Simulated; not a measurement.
# SrSn2N2 (model structure): what the settings do to the optical spectrum

How far do the settings move the optical read-outs of SrSn2N2 (model structure)? The cell was made here by substitution or stacking, whether or not such a phase is known. The cell given below was relaxed beforehand with the program.

Method: DFT, PBE, plane-wave PAW, default files, scalar-relativistic, independent-particle optical response without local fields.

### 1. The structure

The cell holds 5 atoms: 2 Sn, 1 Sr and 2 N. Cell: a = 3.472 Å, b = 3.472 Å, c = 35.182 Å, α = 90.0°, β = 90.0°, γ = 120.0°. All Pb replaced by Sn in a single layer of SrPb2N2. Vacuum lies along c.

### 2. Spectrum

With the density converged, the vertical transitions are summed over the zone.

Input file input.yaml:

```yaml
crystal:
  lattice:
    - [3.4720378705, 5.7e-09, 0.0]
    - [-1.7360189402, 3.0068729959, 0.0]
    - [0.0, 0.0, 35.1820569566]
  atoms:
    - { symbol: Sn, position: [0.0, 0.0, 0.2269654796] }
    - { symbol: Sn, position: [0.3333333333, 0.6666666667, 0.3928777685] }
    - { symbol: Sr, position: [0.6666666667, 0.3333333333, 0.3099216241] }
    - { symbol: "N", position: [0.0, 0.0, 0.357791] }
    - { symbol: "N", position: [0.3333333333, 0.6666666667, 0.2620522481] }
  periodic: [true, true, false]
kpoints:
  mp_grid: { grid: [9, 9, 1] }
scf:
  occupations: { method: fixed }
hamiltonian:
  xc: pbe
  pseudopotentials: { kind: paw }
output:
  optics:
    e_range: [0, 15]
    de: 0.05
    sigma: 0.15
    nscf_kmesh: { grid: [12, 12, 1] }
    bands: { spectra_wanted_up_to: 15 }
```

On the command line:

```console
$ dft run input.yaml --threads 4 --pin off --max-ram 8192MiB --backend cpu --events-out ev --progress --plain --runs-dir out
```

Numbers of over 12 decimals in the logs are rounded to 6 here.

Output:

```text
[...]
Crystal: 5 atoms, lattice volume = 367.300 Å³
Basis set: ecut = 420 eV, 7143 PW (Γ)
Bands: 29, of which v1, the nominal top of the filled ones, is band 24 counted from 1 (23 counted from 0)
[...]
Space group: P-3m1 (ITA 164), of the structure as read, at distance tolerance 7.2e-5 Å
k-points: 12 of 81
[...]
preconditioner: auto → Resta (q_TF=auto, 1.944 Å⁻¹)  ε∞=1.6  [insulator: Δε(μ)=1.898 eV  Ē_g=16.788 eV  n_scr=20 (ndim 8)  ℏωp=13.1 eV  f_vac=0.710  ε∞_Penn≈1.6  vacuum switching on, ρ_ref=2.0e-2 e/Å³]
[...]
SCF 1 converged in 10 iterations: F = -16361.516709 eV  dr2 = 6.90e-12
[...]
SCF converged after 10 iterations
Free energy (F): -16361.516709 eV
[...]
Fermi energy:    -5.489504 eV
[...]
(head of the table of spectra)
# eps_inf(xx yy zz) = 3.629682 3.629682 2.594303
# eps_inf_bands = all
# eps_inf_summed_bands(xx yy zz) = 3.598218 3.598218 2.562664
# eps_inf_completed(xx yy zz) = 3.629682 3.629682 2.594303
# k_sum = mesh_cells
# eps2_relative_error = 0.0014
# eps_inf_relative_error = 0.0040
# f_sum_n_eff(xx yy zz) = 28.361353 28.361353 28.294835 of n_electrons = 48.000000
# f_sum_n_eff_momentum_only(xx yy zz) = 25.609922 25.609922 25.526075
# n_bands = 96
# n_bands_set_by = photon_energy
# valid_up_to_ev = 22.564943
# evaluated_top_ev = 58.800000
# all_electron_strengths = true
# band_completion = completed
# lanczos_steps = 6
# wanted_up_to_ev = 15.000000
# change_inside_cells = 0.0003 (estimated)
```

Wall time 29 s (4 threads of Intel Xeon 6975P-C (Granite Rapids), shared host); peak memory 1.5 GiB.

This step gave:

- static polarisability along x: 7.362 Å
- onset (0.5 % absorbance, or the direct gap if higher): 1.783 eV
- strongest absorbance peak: 4.164 eV
- peak absorbance: 26.73 %
- least direct gap on the mesh: 1.783 eV
- bands summed: 96
- spectra valid up to: 22.56 eV
- program's estimate of the k-sum error in Im epsilon: 0.14 %
- electrons in the f-sum: 28.36

The absorbance of the free sheet, E ∥ x or y has structure finer than the step of the table below, so its rows give means over 0.5 eV, whole bins alone (the curve runs from 0 to 15 eV). Peaks (eV: height): 2.80: 24.5, 4.15: 26.7, 4.95: 23.2, 7.05: 17.5.

Absorbance of the free sheet, E ∥ x or y against photon energy; means over each step:

| photon energy (eV) | absorbance of the free sheet, E ∥ x or y (%) |
| --- | --- |
| 1.0 | 0 |
| 1.5 | 0.135 |
| 2.0 | 2.34 |
| 2.5 | 10.6 |
| 3.0 | 18.3 |
| 3.5 | 15.3 |
| 4.0 | 22.3 |
| 4.5 | 21.4 |
| 5.0 | 21.8 |
| 5.5 | 14.8 |
| 6.0 | 12.8 |
| 6.5 | 16.2 |
| 7.0 | 16.3 |
| 7.5 | 11.5 |
| 8.0 | 8.75 |
| 8.5 | 9.87 |
| 9.0 | 8.98 |
| 9.5 | 8.14 |
| 10.0 | 5.23 |
| 10.5 | 4.82 |
| 11.0 | 5.10 |
| 11.5 | 4.99 |
| 12.0 | 5.29 |
| 12.5 | 4.50 |
| 13.0 | 3.85 |
| 13.5 | 3.96 |
| 14.0 | 4.41 |
| 14.5 | 5.00 |

### 3. Scissors of 1.5 eV

The gap is opened by hand; the transitions move up and the static response falls.

Changes to input.yaml since step 2:

```diff
@@ -24,2 +24,3 @@
     sigma: 0.15
+    scissors: 1.5
     nscf_kmesh: { grid: [12, 12, 1] }
```

Output:

```text
[...]
Crystal: 5 atoms, lattice volume = 367.300 Å³
Basis set: ecut = 420 eV, 7143 PW (Γ)
Bands: 29, of which v1, the nominal top of the filled ones, is band 24 counted from 1 (23 counted from 0)
[...]
k-points: 12 of 81
[...]
SCF 1 converged in 10 iterations: F = -16361.516709 eV  dr2 = 6.90e-12
[...]
SCF converged after 10 iterations
Free energy (F): -16361.516709 eV
[...]
Fermi energy:    -5.489504 eV
[...]
(head of the table of spectra)
# eps_inf(xx yy zz) = 2.914863 2.914863 2.254469
# eps_inf_bands = all
# eps_inf_summed_bands(xx yy zz) = 2.880688 2.880688 2.220092
# eps_inf_completed(xx yy zz) = 2.914863 2.914863 2.254469
# k_sum = mesh_cells
# eps2_relative_error = 0.0014
# eps_inf_relative_error = 0.0040
# f_sum_n_eff(xx yy zz) = 27.165553 27.165553 27.110162 of n_electrons = 48.000000
# f_sum_n_eff_momentum_only(xx yy zz) = 25.066376 25.066376 24.970929
# n_bands = 85
# n_bands_set_by = photon_energy
# valid_up_to_ev = 21.948415
# evaluated_top_ev = 58.400000
# all_electron_strengths = true
# band_completion = completed
# lanczos_steps = 7
# wanted_up_to_ev = 15.000000
# change_inside_cells = 0.0004 (estimated)
```

Run time: 22 s. Hardware: 4 threads; peak memory 1.4 GiB.

This step gave:

| Quantity | Value |
| --- | --- |
| static polarisability along x | 5.361 Å |
| onset (0.5 % absorbance, or the direct gap if higher) | 3.283 eV |
| strongest absorbance peak | 5.661 eV |
| peak absorbance | 32.53 % |
| least direct gap on the mesh | 3.283 eV |
| bands summed | 85 |
| spectra valid up to | 21.95 eV |
| electrons in the f-sum | 27.17 |

The absorbance of the free sheet has structure finer than the step of the table below, so its rows give means over 0.5 eV, whole bins alone (the curve runs from 0 to 15 eV). Peaks (eV: height): base run 2.80: 24.5, 4.15: 26.7, 4.95: 23.2, 7.05: 17.5; scissors of 1.5 eV 4.30: 32.4, 5.65: 32.5, 8.55: 20.4.

The runs together. The absorbance of the free sheet by photon energy; means over each step:

| photon energy (eV) | base run (%) | scissors of 1.5 eV (%) |
| --- | --- | --- |
| 1.0 | 0 | 0 |
| 1.5 | 0.135 | 0 |
| 2.0 | 2.34 | 0 |
| 2.5 | 10.6 | 0 |
| 3.0 | 18.3 | 0.251 |
| 3.5 | 15.3 | 3.96 |
| 4.0 | 22.3 | 15.2 |
| 4.5 | 21.4 | 24.7 |
| 5.0 | 21.8 | 20.3 |
| 5.5 | 14.8 | 27.8 |
| 6.0 | 12.8 | 26.3 |
| 6.5 | 16.2 | 26.3 |
| 7.0 | 16.3 | 17.9 |
| 7.5 | 11.5 | 15.5 |
| 8.0 | 8.75 | 19.2 |
| 8.5 | 9.87 | 19.0 |
| 9.0 | 8.98 | 13.5 |
| 9.5 | 8.14 | 10.2 |
| 10.0 | 5.23 | 11.4 |
| 10.5 | 4.82 | 10.3 |
| 11.0 | 5.10 | 9.29 |
| 11.5 | 4.99 | 5.96 |
| 12.0 | 5.29 | 5.46 |
| 12.5 | 4.50 | 5.75 |
| 13.0 | 3.85 | 5.60 |
| 13.5 | 3.96 | 5.91 |
| 14.0 | 4.41 | 5.00 |
| 14.5 | 5.00 | 4.27 |

The static polarisability goes from 7.36 to 5.36 Å, the least direct gap goes from 1.78 to 3.28 eV, the onset goes from 1.78 to 3.28 eV and the strongest peak goes from 4.16 to 5.66 eV, in 76 % of the base run's time.

### 4. Biaxial strain, x +2.0 %, y +2.0 %

Deforming the cell changes overlaps and with them gaps and oscillator strengths.

Changes to input.yaml since step 3:

```diff
@@ -2,4 +2,4 @@
   lattice:
-    - [3.4720378705, 5.7e-09, 0.0]
-    - [-1.7360189402, 3.0068729959, 0.0]
+    - [3.5414786279, 5.8e-09, 0.0]
+    - [-1.770739319, 3.0670104558, 0.0]
     - [0.0, 0.0, 35.1820569566]
@@ -24,3 +24,2 @@
     sigma: 0.15
-    scissors: 1.5
     nscf_kmesh: { grid: [12, 12, 1] }
```

Output:

```text
[...]
Crystal: 5 atoms, lattice volume = 382.139 Å³
Basis set: ecut = 420 eV, 7383 PW (Γ)
Bands: 29, of which v1, the nominal top of the filled ones, is band 24 counted from 1 (23 counted from 0)
[...]
k-points: 12 of 81
[...]
SCF 1 converged in 11 iterations: F = -16361.472654 eV  dr2 = 2.34e-12
[...]
SCF converged after 11 iterations
Free energy (F): -16361.472654 eV
[...]
Fermi energy:    -5.312735 eV
[...]
(head of the table of spectra)
# eps_inf(xx yy zz) = 3.601660 3.601660 2.588595
# eps_inf_bands = all
# eps_inf_summed_bands(xx yy zz) = 3.571389 3.571389 2.558085
# eps_inf_completed(xx yy zz) = 3.601660 3.601660 2.588595
# k_sum = mesh_cells
# eps2_relative_error = 0.0011
# eps_inf_relative_error = 0.0040
# f_sum_n_eff(xx yy zz) = 28.330404 28.330404 28.246848 of n_electrons = 48.000000
# f_sum_n_eff_momentum_only(xx yy zz) = 25.648976 25.648976 25.558207
# n_bands = 99
# n_bands_set_by = photon_energy
# valid_up_to_ev = 22.209542
# evaluated_top_ev = 58.500000
# all_electron_strengths = true
# band_completion = completed
# lanczos_steps = 6
# wanted_up_to_ev = 15.000000
# change_inside_cells = 0.0003 (estimated)
```

The job ended after 24 s (4 threads; peak memory 1.5 GiB; 89 s of CPU time).

Numbers from this step:

| Item | Value |
| --- | --- |
| static polarisability along x | 7.284 Å |
| onset (0.5 % absorbance, or the direct gap if higher) | 1.712 eV |
| strongest absorbance peak | 4.024 eV |
| peak absorbance | 24.96 % |
| least direct gap on the mesh | 1.615 eV |
| bands summed | 99 |
| spectra valid up to | 22.21 eV |
| program's estimate of the k-sum error in Im epsilon | 0.11 % |
| electrons in the f-sum | 28.33 |

The atoms keep their fractional positions in the strained cell; they aren't relaxed.

The absorbance of the free sheet has structure finer than the step of the table below, so its rows give means over 0.5 eV, whole bins alone (the curve runs from 0 to 15 eV). Peaks (eV: height): base run 2.80: 24.5, 4.15: 26.7, 4.95: 23.2, 7.05: 17.5; biaxial strain, x +2.0 %, y +2.0 % 2.80: 21.6, 4.00: 24.9, 4.75: 24.3, 6.20: 17.9, 8.25: 11.2.

The runs together. Table of absorbance of the free sheet by photon energy; means over each step:

| photon energy (eV) | base run (%) | biaxial strain, x +2.0 %, y +2.0 % (%) |
| --- | --- | --- |
| 1.0 | 0 | 0 |
| 1.5 | 0.135 | 0.110 |
| 2.0 | 2.34 | 2.41 |
| 2.5 | 10.6 | 10.5 |
| 3.0 | 18.3 | 17.6 |
| 3.5 | 15.3 | 17.4 |
| 4.0 | 22.3 | 23.4 |
| 4.5 | 21.4 | 22.0 |
| 5.0 | 21.8 | 19.5 |
| 5.5 | 14.8 | 13.3 |
| 6.0 | 12.8 | 15.3 |
| 6.5 | 16.2 | 15.5 |
| 7.0 | 16.3 | 13.6 |
| 7.5 | 11.5 | 9.11 |
| 8.0 | 8.75 | 8.86 |
| 8.5 | 9.87 | 9.09 |
| 9.0 | 8.98 | 8.10 |
| 9.5 | 8.14 | 6.20 |
| 10.0 | 5.23 | 4.83 |
| 10.5 | 4.82 | 4.97 |
| 11.0 | 5.10 | 4.99 |
| 11.5 | 4.99 | 5.07 |
| 12.0 | 5.29 | 4.93 |
| 12.5 | 4.50 | 4.07 |
| 13.0 | 3.85 | 3.94 |
| 13.5 | 3.96 | 4.09 |
| 14.0 | 4.41 | 4.62 |
| 14.5 | 5.00 | 5.18 |

The static polarisability goes from 7.36 to 7.28 Å, the least direct gap goes from 1.78 to 1.61 eV, the onset goes from 1.78 to 1.71 eV and the strongest peak goes from 4.16 to 4.02 eV, at about the same cost.

### 5. The ladder

Times are for 4 threads of Intel Xeon 6975P-C (Granite Rapids), shared host. Results by setting:

| no. | run | least direct gap on the mesh (eV) | onset (0.5 % absorbance, or the direct gap if higher) (eV) | static polarisability along x (Å) | strongest absorbance peak (eV) | time | memory (GiB) |
| --- | --- | --- | --- | --- | --- | --- | --- |
| 1 | spectrum | 1.783 | 1.783 | 7.362 | 4.164 | 29 s | 1.5 |
| 2 | scissors of 1.5 eV | 3.283 | 3.283 | 5.361 | 5.661 | 22 s | 1.4 |
| 3 | biaxial strain, x +2.0 %, y +2.0 % | 1.615 | 1.712 | 7.284 | 4.024 | 24 s | 1.5 |

### 6. Results

* static polarisability along x: 7.36 Å
* onset (0.5 % absorbance, or the direct gap if higher): 1.78 eV
* strongest absorbance peak: 4.16 eV
* peak absorbance: 26.7 %

What this shows: The static polarisability moves most in “scissors of 1.5 eV” (-27 %) and “biaxial strain, x +2.0 %, y +2.0 %” (-1 %). Lines 0.15 eV wide carry a tail of absorption under the direct gap, past the threshold already at 1.70 eV. Across the runs of step 5 the least direct gap on the mesh runs from 1.61 eV (biaxial strain, x +2.0 %, y +2.0 %) to 3.28 eV (scissors of 1.5 eV). Excitons and phonon-assisted transitions are missing, and so are local fields; PBE gaps are as a rule too small, which pulls the onset down and the polarisability up. In the base run ε includes the program's bounded estimate of what the bands above those summed add. Spin-orbit coupling is left out although heavy atoms are present. In the base run the cell is 35.2 Å high, and the in-plane polarisability is (ε − 1) times that height over 4π; a run in another cell uses its own height.

[Logs are printed without paths, hosts, clocks, repeated set-up lines and the standing remarks that a program may print on its own settings, such as how far it seeks lower states.]

[Hosts, paths, dates, database ids (printed as entryN), source tags and the programs' standing remarks are cut or masked in the printed files.]
